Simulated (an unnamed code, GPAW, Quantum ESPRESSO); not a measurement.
**Simulated XPS, UPS and emission spectra of TiS2**

What would valence photoemission of TiS2 look like, and what sets its shape?

Main program and level: unnamed code, Quantum ESPRESSO 7.5 and GPAW 26.7.0; DFT, PBEsol, plane-wave PAW, default files, scalar-relativistic, in the first sound run; inputs show where later runs differ.

## 1. The starting structure

The structure is trigonal, space group P-3m1 (No. 164). The conventional cell has a = 3.421 Å, b = 3.421 Å, c = 20.183 Å, α = 90.00°, β = 90.00°, γ = 120.00°. Nearest to Ti lie 6 S at 2.43 Å. S has 3 Ti at 2.43 Å nearest. Nearest to S lie 3 Ti at 2.43 Å. Nearest to S lie 3 Ti at 2.43 Å. Farther neighbours and most contacts between anions are not listed.

Structure file:

```cif
data_structure
_symmetry_space_group_name_H-M 'P 1'
_symmetry_Int_Tables_number 1
_cell_length_a 3.4205
_cell_length_b 3.4205
_cell_length_c 20.1829
_cell_angle_alpha 90.000
_cell_angle_beta 90.000
_cell_angle_gamma 120.000
_cell_volume 204.50
loop_
_atom_site_label
_atom_site_type_symbol
_atom_site_fract_x
_atom_site_fract_y
_atom_site_fract_z
_atom_site_occupancy
Ti1 Ti 0.00000 0.00000 0.14556 1
Ti2 Ti 0.00000 0.00000 0.85444 1
Ti3 Ti 0.00000 0.00000 0.50000 1
S4 S 0.66667 0.33333 0.42980 1
S5 S 0.66667 0.33333 0.07557 1
S6 S 0.66667 0.33333 0.78425 1
S7 S 0.33333 0.66667 0.21575 1
S8 S 0.33333 0.66667 0.92443 1
S9 S 0.33333 0.66667 0.57020 1
```

## 2. The base run

The base run gives the projected DOS, from which the spectra are built. The DOS is taken on a denser mesh than the density.

Input file input.yaml:

```yaml
crystal:
  lattice:
    - [3.4205301088, 0.0, 0.0]
    - [-1.7102650544, 2.9622659686, 0.0]
    - [0.0, 0.0, 20.182872]
  atoms:
    - { symbol: Ti, position: [0.0, 0.0, 0.145561] }
    - { symbol: Ti, position: [0.0, 0.0, 0.854439] }
    - { symbol: Ti, position: [0.0, 0.0, 0.5] }
    - { symbol: S, position: [0.6666666667, 0.3333333333, 0.429805] }
    - { symbol: S, position: [0.6666666667, 0.3333333333, 0.075568] }
    - { symbol: S, position: [0.6666666667, 0.3333333333, 0.784249] }
    - { symbol: S, position: [0.3333333333, 0.6666666667, 0.215751] }
    - { symbol: S, position: [0.3333333333, 0.6666666667, 0.924432] }
    - { symbol: S, position: [0.3333333333, 0.6666666667, 0.570195] }
kpoints:
  mp_grid: { grid: [12, 12, 2] }
  band_path:
    path:
      - [[0.0, 0.0, 0.0], [0.5, 0.0, 0.0], [0.333333, 0.333333, 0.0], [0.0, 0.0, 0.0], [0.0, 0.0, 0.5], [0.5, 0.0, 0.5], [0.333333, 0.333333, 0.5], [0.0, 0.0, 0.5]]
      - [[0.5, 0.0, 0.5], [0.5, 0.0, 0.0]]
      - [[0.333333, 0.333333, 0.5], [0.333333, 0.333333, 0.0]]
    npoints: 10
scf:
  occupations: { method: fermi_dirac, width: 0.05 }
  n_extra_bands: 22
hamiltonian:
  xc: pbesol
  pseudopotentials: { kind: paw }
output:
  forces: true
  stress: true
  dos:
    projected: true
    de: 0.05
    e_range: [-28, 12]
    nscf_kmesh: { grid: [18, 18, 4] }
  fatbands: true
```

On the command line:

```sh
dft run input.yaml --threads 4 --pin off --max-ram 12288MiB --backend cpu --events-out ev --progress --plain --runs-dir out
```

Numbers of over 12 decimals in the logs are rounded to 6 here.

The log of the run:

```text
scf.n_extra_bands = 22 over 36 filled bands (N_el = 72.0): the run solves 58 bands
Engine: dft, x86_64-unknown-linux-gnu
Pseudopotentials: kind: paw
Pseudopotential: Ti, paw, valence charge 12, recommended cutoff 420 eV (normal), Ti.paw
Pseudopotential: S, paw, valence charge 6, recommended cutoff 420 eV (normal), S.paw
Functional definition: PBEsol
  exchange = pbesol_x
  correlation = pbesol_c
Crystal: 9 atoms, lattice volume = 204.503 Å³
Basis set: ecut = 420 eV, 3979 PW (Γ), exchange–correlation on 48×48×270 points (8 copies of the dense FFT grid, shifted against one another)
Bands: 58, of which v1, the nominal top of the filled ones, is band 36 counted from 1 (35 counted from 0)
Symmetry: 12 space group operations
Space group: P-3m1 (ITA 164), of the structure as read, at distance tolerance 5.9e-5 Å
k-points: 38 of 288
Non-local potential: Ti, projectors of the file, l = 0: 3, l = 1: 2, l = 2: 3, l = 3: 1
Non-local potential: S, projectors of the file, l = 0: 2, l = 1: 2, l = 2: 2
PAW form: soft (Blöchl's): semilocal exchange-correlation on the pseudo side does not see the compensation charge
PAW frozen core: Ti, regenerated for the run's functional, and the local potential with it (the file was generated under x = pbe(κ = 0.804, μ = 0.219515), c = pbe(β = 0.066725))
PAW frozen core: S, regenerated for the run's functional, and the local potential with it (the file was generated under x = pbe(κ = 0.804, μ = 0.219515), c = pbe(β = 0.066725))
PAW one-centre angular grid: Ti, 590 points (default); XC on 64 Gauss nodes
PAW one-centre angular grid: S, 110 points (default); XC on 64 Gauss nodes
Initial density: superposition of atomic densities (neutral atoms: chi_scale 0, normalization atom), corrected by the library's trained network
Initial wavefunctions: pseudopotential atomic-orbital guess
Functional: x = pbesol(κ = 0.804, μ = 0.123457), c = pbesol(β = 0.046)
SCF iter   1: F=—  HF=-12743.054819 eV  |F-HF|=—  |Δ(HF+E_count)|=         —  Δρ=4.40e-3  dr2=7.80e-2  ethr=1.77e-3  ⟨swp⟩=6.2  Hψ=9607  notcnv=0  defer=139
preconditioner: auto → LDOS  [insulator: Δε(μ)=0.340 eV  Ē_g=8.973 eV  σ=0.050 eV  W_gap=0.59  n_scr=44 (ndim 8)  ℏωp=18.0 eV  f_vac=0.147  D(μ)=1.25/eV (n_scr^D=6)  ε∞_Penn≈5.0  β→1.0]
SCF iter   2: F=—  HF=-12743.064917 eV  |F-HF|=—  |Δ(HF+E_count)|=   1.01e-2  Δρ=3.89e-3  dr2=2.22e-1  ethr=1.08e-4  ⟨swp⟩=2.4  Hψ=4027  notcnv=0  defer=428
SCF iter   3: F=—  HF=-12743.046770 eV  |F-HF|=—  |Δ(HF+E_count)|=   1.81e-2  Δρ=2.02e-3  dr2=5.67e-2  ethr=1.08e-4  ⟨swp⟩=2.2  Hψ=2895  notcnv=0  defer=428
SCF iter   4: F=—  HF=-12743.041450 eV  |F-HF|=—  |Δ(HF+E_count)|=   5.32e-3  Δρ=5.16e-4  dr2=3.50e-3  ethr=7.87e-5  ⟨swp⟩=1.9  Hψ=1975  notcnv=0  defer=428
SCF iter   5: F=—  HF=-12743.041141 eV  |F-HF|=—  |Δ(HF+E_count)|=   3.09e-4  Δρ=1.84e-4  dr2=1.57e-4  ethr=4.86e-6  ⟨swp⟩=1.9  Hψ=2128  notcnv=0  defer=428
SCF iter   6: F=—  HF=-12743.041120 eV  |F-HF|=—  |Δ(HF+E_count)|=   2.12e-5  Δρ=4.59e-5  dr2=9.96e-6  ethr=2.18e-7  ⟨swp⟩=2.0  Hψ=2361  notcnv=0  defer=428
SCF iter   7: F=—  HF=-12743.041066 eV  |F-HF|=—  |Δ(HF+E_count)|=   5.40e-5  Δρ=1.28e-5  dr2=2.63e-7  ethr=1.38e-8  ⟨swp⟩=1.8  Hψ=2415  notcnv=0  defer=428
SCF iter   8: F=-12743.041066 eV  HF=-12743.041066 eV  |F-HF|=3.83e-8  |Δ(HF+E_count)|=   1.09e-7  Δρ=4.90e-6  dr2=6.69e-8  ethr=1.39e-10  ⟨swp⟩=15.1  Hψ=11233  notcnv=0
SCF 1 converged in 8 iterations: F = -12743.041066 eV  dr2 = 6.69e-8
  greatest PAW one-centre occupation: 0.999 electrons in one spin orbital (limit 2), on the Ti atom at site 2 (counted from 0), in its partial waves of l = 0
NSCF: frozen V_eff on 93 k-points
NSCF: frozen V_eff on 138 k-points
SCF converged after 8 iterations
Free energy (F): -12743.041066 eV
Harris-Foulkes:  -12743.041066 eV  (|F-HF|=3.83e-8)
Internal energy: -12743.030760 eV  (E = F + TS)
E sigma→0 (E₀):  -12743.035913 eV
Entropy (-TS):   -0.010305 eV (-1.145 meV/atom)
Fermi energy:    5.560232 eV
--- Per-component energies (eV) ---
  E_band       = -799.580492
  E_kinetic    = 1450.541680
  E_local      = -6962.473048  (includes V_loc(G=0)·N_el)
  E_nonlocal   = 192.632187
  E_hartree    = 2971.263741
  E_xc         = -866.925354
  E_vxc        = -888.693015  (∫ρ·V_xc dr)
  E_paw        = -6567.969749  (= ΣΔE_a)
  E_vpaw       = -534.116490  (= ΣTr[D̂ρ^β])
  E_aug_tail   = 0.000378  (compensation charges beyond the density's cutoff)
  E_ewald      = -2960.890445
  E_core_change = 0.789849  (= ΣΔE_core)
  E_smearing   = -0.010305  (= −TS)
  E_closure    = -0.000000  (closes the sum)
  Σ components = -12743.041066   (vs F -12743.041066, Δ=0.00e0)
--- Forces (eV/Å), atoms counted from 1 ---
  atom   1  Ti    -0.00000000     0.00000000     0.00931938
  atom   2  Ti     0.00000000    -0.00000000    -0.00931938
  atom   3  Ti     0.00000000    -0.00000000     0.00000000
  atom   4  S      0.00000000     0.00000000     0.26633826
  atom   5  S     -0.00000000     0.00000000     0.19655924
  atom   6  S      0.00000000     0.00000000     0.24114153
  atom   7  S     -0.00000000    -0.00000000    -0.24114153
  atom   8  S     -0.00000000    -0.00000000    -0.19655924
  atom   9  S      0.00000000    -0.00000000    -0.26633826
  max |Σ_I F_I| component: 5.55e-17 eV/Å
--- Stress (GPa, compression-positive) ---
       -3.554399       0.000000       0.000000
        0.000000      -3.554399       0.000000
        0.000000       0.000000      -1.927417
  P = ⅓ Tr σ = -3.0121 GPa (-30.121 kbar)
--- Band table (eV; the first three rows and the last of 38) ---
  k-point 0: bands = [... 32 lower, 5.5995, 5.5995, 5.6216, 5.6216, 6.0010, 6.0010, 6.0110, 6.0110, ... 18 higher]
  k-point 1: bands = [... 32 lower, 5.5998, 5.5998, 5.6214, 5.6214, 6.0010, 6.0010, 6.0110, 6.0110, ... 18 higher]
  k-point 2: bands = [... 32 lower, 4.9591, 5.1629, 5.1942, 5.2204, 6.1728, 6.1857, 6.1896, 6.3904, ... 18 higher]
  k-point 37: bands = [... 32 lower, 3.2037, 3.2037, 3.2923, 3.2923, 6.6569, 6.6642, 6.6725, 7.1069, ... 18 higher]
```

The job ended after 31 s (4 threads of Intel Xeon Platinum 8488C (Sapphire Rapids), shared host; peak memory 1.1 GiB; 98 s of CPU time).

Numbers from this step:

```
free energy                                    : -12743.0411 eV
energy at zero smearing                        : -12743.0359 eV
smearing term TS                               : 0.01031 eV
Fermi energy                                   : 5.560 eV
symmetry operations                            : 12
pressure                                       : -3.012 GPa
zero of energy                                 : Fermi level
share of occupied states in no projected shell : 0.0096 of the occupied states in the window
DOS at the Fermi level                         : 0.268 states/eV/cell
```

The electronic bands at the labelled points (eV, zero at the Fermi level; # counts the bands kept):

```csv
point,#21,#22,#23,#24,#25,#26,#27,#28
Γ,0.06,0.06,0.08,0.08,0.46,0.46,0.47,0.47
halfway,-1.17,-1.14,-0.97,-0.77,0.37,0.41,0.46,1.48
M,-1.60,-1.43,-1.36,-1.31,0.05,0.09,0.18,1.50
halfway,-2.23,-2.09,-1.95,-1.81,0.70,0.74,0.83,1.57
K,-2.33,-2.33,-2.25,-2.25,1.12,1.12,1.13,1.57
halfway,-1.96,-1.10,-1.03,-0.91,0.76,0.81,0.85,1.27
Γ,0.06,0.06,0.08,0.08,0.46,0.46,0.47,0.47
halfway,0.06,0.06,0.08,0.08,0.46,0.46,0.47,0.47
A,0.06,0.06,0.08,0.08,0.46,0.46,0.47,0.47
halfway,-1.17,-1.14,-0.98,-0.76,0.37,0.40,0.47,1.48
L,-1.58,-1.43,-1.36,-1.31,0.04,0.10,0.17,1.50
halfway,-2.23,-2.08,-1.97,-1.80,0.69,0.76,0.83,1.57
H,-2.34,-2.34,-2.25,-2.25,1.12,1.12,1.13,1.57
halfway,-1.96,-1.12,-0.99,-0.92,0.77,0.79,0.85,1.26
A,0.06,0.06,0.08,0.08,0.46,0.46,0.47,0.47
jump to L,-1.58,-1.43,-1.36,-1.31,0.04,0.10,0.17,1.50
halfway,-1.59,-1.43,-1.36,-1.31,0.04,0.10,0.18,1.50
M,-1.60,-1.43,-1.36,-1.31,0.05,0.09,0.18,1.50
jump to H,-2.34,-2.34,-2.25,-2.25,1.12,1.12,1.13,1.57
halfway,-2.33,-2.33,-2.25,-2.25,1.12,1.12,1.13,1.57
K,-2.33,-2.33,-2.25,-2.25,1.12,1.12,1.13,1.57
```

Of the projections kept (Ti s, Ti d, S s, S p, not projected), the largest for each band there; the rest of the weight can lie on other orbitals:

```csv
point,#21,#22,#23,#24,#25,#26,#27,#28
Γ,S p 0.99,S p 0.99,S p 0.99,S p 0.99,Ti d 0.98,Ti d 0.98,Ti d 0.98,Ti d 0.98
M,S p 0.95,S p 0.97,S p 0.97,S p 0.97,Ti d 0.80,Ti d 0.79,Ti d 0.77,Ti d 1.00
K,S p 0.70,S p 0.70,S p 0.69,S p 0.69,Ti d 0.92,Ti d 0.92,Ti d 0.92,Ti d 0.80
Γ,S p 0.99,S p 0.99,S p 0.99,S p 0.99,Ti d 0.98,Ti d 0.98,Ti d 0.98,Ti d 0.98
A,S p 0.99,S p 0.99,S p 0.99,S p 0.99,Ti d 0.98,Ti d 0.98,Ti d 0.98,Ti d 0.98
L,S p 0.95,S p 0.97,S p 0.97,S p 0.97,Ti d 0.80,Ti d 0.79,Ti d 0.77,Ti d 1.00
```

The DOS has structure finer than the step of the table below, so its rows give means over 1 eV, whole bins alone (the curve runs from -15.0 to 7.17 eV). Peaks (eV: height): total -11.8: 29.1, -2.7: 28.0, 1.5: 24.8, 1.8: 21.5; S 3p -4.0: 11.6, -2.7: 18.0, -1.4: 8.49, 3.5: 5.10; Ti 3d -2.7: 9.16, 0.7: 10.1, 1.5: 20.5, 1.8: 17.9; S 3s -11.8: 26.3; Ti 4s -13.3: 0.772, -4.4: 0.544, -3.8: 0.405, 7.0: 1.12.

* holds the states left over by the projection beside any projected weight of its own. Table of DOS by E, zero at the Fermi level; means over each step; values in states/eV/cell:

```csv
E (eV),total,S 3p,Ti 3d,S 3s,Ti 4s,Ti 4p*
-14,0.0442,4.4e-4,2.3e-5,0.0251,0.0185,3.1e-5
-13,2.17,0.0515,0.0132,1.43,0.666,0.0102
-12,9.78,0.137,0.690,8.57,0.316,0.0649
-11,0,0,0,0,0,0
-10,0,0,0,0,0,0
-9,0,0,0,0,0,0
-8,0,0,0,0,0,0
-7,0,0,0,0,0,0
-6,0,0,0,0,0,0
-5,2.62,1.79,0.478,0.0579,0.268,0.0310
-4,8.79,6.53,1.50,0.271,0.323,0.165
-3,11.3,7.45,3.43,0.152,0.101,0.166
-2,7.60,5.97,1.24,0.189,0.0608,0.137
-1,5.27,4.45,0.666,0.0524,0.0119,0.0852
0,2.16,0.634,1.43,0.0311,0.0190,0.0513
1,8.21,1.57,6.42,0.0384,0.0369,0.144
2,8.04,1.22,6.64,0.0124,0.0990,0.0657
3,7.11,2.52,4.01,0.213,0.00704,0.357
4,4.89,1.72,2.72,0.238,0.0229,0.194
5,0,0,0,0,0,0
6,1.31,0.0418,0.0212,0.0483,0.118,1.08
```

This run's widths, added to any smearing of the DOS itself: Gaussian 0.15 eV, Lorentzian 0.05 eV plus 0.03 an eV of depth. Table of intensity by binding energy, zero at the Fermi level; values in % of the maximum within 13 eV:

```csv
binding energy (eV),21.2 eV,150 eV,600 eV,1486.7 eV,5950 eV
-1,0.282,0.297,0.351,0.189,0.0918
0,1.53,1.52,1.77,0.855,0.290
1,22.0,21.6,26.1,12.5,3.82
2,32.6,32.5,38.0,18.5,6.54
3,46.0,46.0,45.6,20.9,6.84
4,46.9,47.1,54.8,27.3,10.5
5,12.1,12.2,13.8,7.05,3.15
6,0.722,0.802,0.997,0.590,0.352
7,0.298,0.410,0.605,0.438,0.340
8,0.171,0.342,0.615,0.521,0.466
9,0.112,0.415,0.877,0.817,0.782
10,0.0795,0.758,1.77,1.73,1.71
11,-,2.85,6.95,6.93,6.92
12,-,39.2,96.0,96.0,96.1
13,-,6.90,18.5,18.9,19.2
14,-,1.09,2.82,2.85,2.89
15,-,0.397,0.982,0.977,0.979
```

Maxima picked by a test of local sharpness, so broad peaks and shoulders can be missing; peaks within 0.45 eV of a curve's cut are left out. Valence peaks, by row:

```csv
photon energy (eV),binding energy (eV),height (% of the maximum within 13 eV),main shell,its share (%)
21.2,4.05,47.92,S 3p,68.31
21.2,2.7,100,Ti 3d,52.09
21.2,1.5,38.6,S 3p,75.6
150,11.95,40.9,S 3s,81.5
150,4.05,48.02,S 3p,65.19
150,2.7,100,Ti 3d,53.19
150,1.5,38.08,S 3p,73.29
600,11.95,100,S 3s,95.54
600,4.05,55.7,S 3p,80.78
600,2.7,92.44,S 3p,71.14
600,1.5,46.07,S 3p,87.07
1487,11.95,100,S 3s,98.17
1487,4,27.67,S 3p,78.89
1487,2.7,40.83,S 3p,78.41
1487,1.5,22.27,S 3p,87.7
5950,11.95,100,S 3s,98.92
5950,4,10.63,S 3p,57.3
5950,2.7,12.54,S 3p,71.21
5950,1.5,7.234,S 3p,75.31
```

The intensity has structure finer than the step of the table below, so its rows give means over 1 eV, whole bins alone (the curve runs from -15.0 to 1.38 eV). Peaks (eV: height): Ti L-alpha -11.9: 14.6, -2.7: 99.9; S K-beta -2.6: 100.0; S K-beta, E along x -2.6: 99.9; S K-beta, E along y -2.6: 99.9; S K-beta, E along z -2.6: 100.

Shapes are the site's partial DOS without matrix elements, which overweights lines from ligand s bands. Intensity against emission energy less the core level's binding energy, zero at the Fermi level; means over each step; values in % of the unpolarised maximum:

```csv
emission energy less the core level's binding energy (eV),Ti L-alpha,S K-beta,"S K-beta, E along x","S K-beta, E along y","S K-beta, E along z","S L2,3"
-14,0.726,0.590,0.539,0.539,0.694,6.13
-13,3.61,1.19,1.05,1.05,1.46,32.5
-12,12.5,1.64,1.46,1.46,2.01,85.4
-11,4.32,1.11,1.04,1.04,1.26,22.5
-10,0.924,1.04,1.05,1.05,1.04,3.01
-9,0.625,1.36,1.39,1.39,1.30,1.20
-8,0.697,2.03,2.10,2.10,1.88,0.670
-7,1.08,3.56,3.76,3.76,3.15,0.443
-6,3.15,9.29,10.3,10.3,7.27,0.390
-5,19.2,36.8,40.8,40.8,28.9,1.39
-4,44.9,75.5,78.4,78.4,69.7,3.52
-3,82.2,91.9,91.1,91.1,93.5,2.92
-2,56.7,90.7,87.1,87.1,98.0,2.86
-1,22.6,59.7,53.0,53.0,73.3,1.07
0,5.60,18.0,16.2,16.2,21.4,0.177
```

Window up to 7.2 eV. Shell moments, by row:

```csv
element,shell,occupied states an atom,centre of occupied part (eV),rms width of occupied part (eV),centre up to the window's top (eV),rms width up to the window's top (eV)
Ti,4s,0.589,-8.952,4.405,-4.075,7.898
Ti,4p*,0.2213,-3.862,3.131,5.14,3.549
Ti,3d,2.702,-3.674,2.733,0.4184,3.065
S,3s,1.791,-11.51,2.31,-10.61,4.264
S,3p,4.45,-2.821,1.428,-1.61,2.673
```

The spectra weight each projected shell by its atomic cross section (Dirac–Hartree–Slater) and angular factor, for unpolarised light with the analyser at 60° from the beam. Broadening, on top of any smearing of the DOS itself: a Gaussian of 0.15 eV and a Lorentzian of 0.05 eV plus 0.03 times the binding energy (full widths), Fermi edge at 77 K. Curves are cut 10 eV under the photon energy, above any shell that the free atom's threshold puts out of reach, or at the lower edge of the window: 10.8 eV at 21.2 eV, 15.1 eV at 150 eV, 15.1 eV at 600 eV, 15.1 eV at 1486.7 eV and 15.1 eV at 5950 eV. A star in tables and legends marks shells that hold the states left over by the projection (1.0 % of the filled ones), a stand-in for orbitals that the files don't project on. Dipole terms alone, which is rough above 3 keV; no background, satellites or final-state effects.

Share of each shell in the spectrum's area (%), by photon energy:

```csv
shell,21.2 eV,150 eV,600 eV,1486.7 eV,5950 eV
Ti 4s,0.1,0.6,1.3,2.2,4.0
Ti 3d,37.3,33.0,10.6,3.8,0.5
S 3s,0.0,18.5,38.2,58.1,81.5
S 3p,62.5,47.8,49.6,35.7,13.9
```

At this lattice the functional leaves a pressure of -3.0 GPa, which narrows the bands against the functional's own equilibrium. At the Fermi level the DOS is 0.27 states/eV a cell, a small value.

(Continued in part 2 of 9.)

[Logs are printed without paths, hosts, clocks, repeated set-up lines and the standing remarks that a program may print on its own settings, such as how far it seeks lower states.]

[Hosts, paths, dates, database ids (printed as entryN), source tags and the programs' standing remarks are cut or masked in the printed files.]

[Maps of the electrostatic potential energy from the unnamed code leave out the sawtooth potential of an applied field or a dipole correction, so their vacuum need not be flat; work functions include it.]

[Peak lists hold at most the 14 tallest peaks of each spectrum; further lines can be left out.]
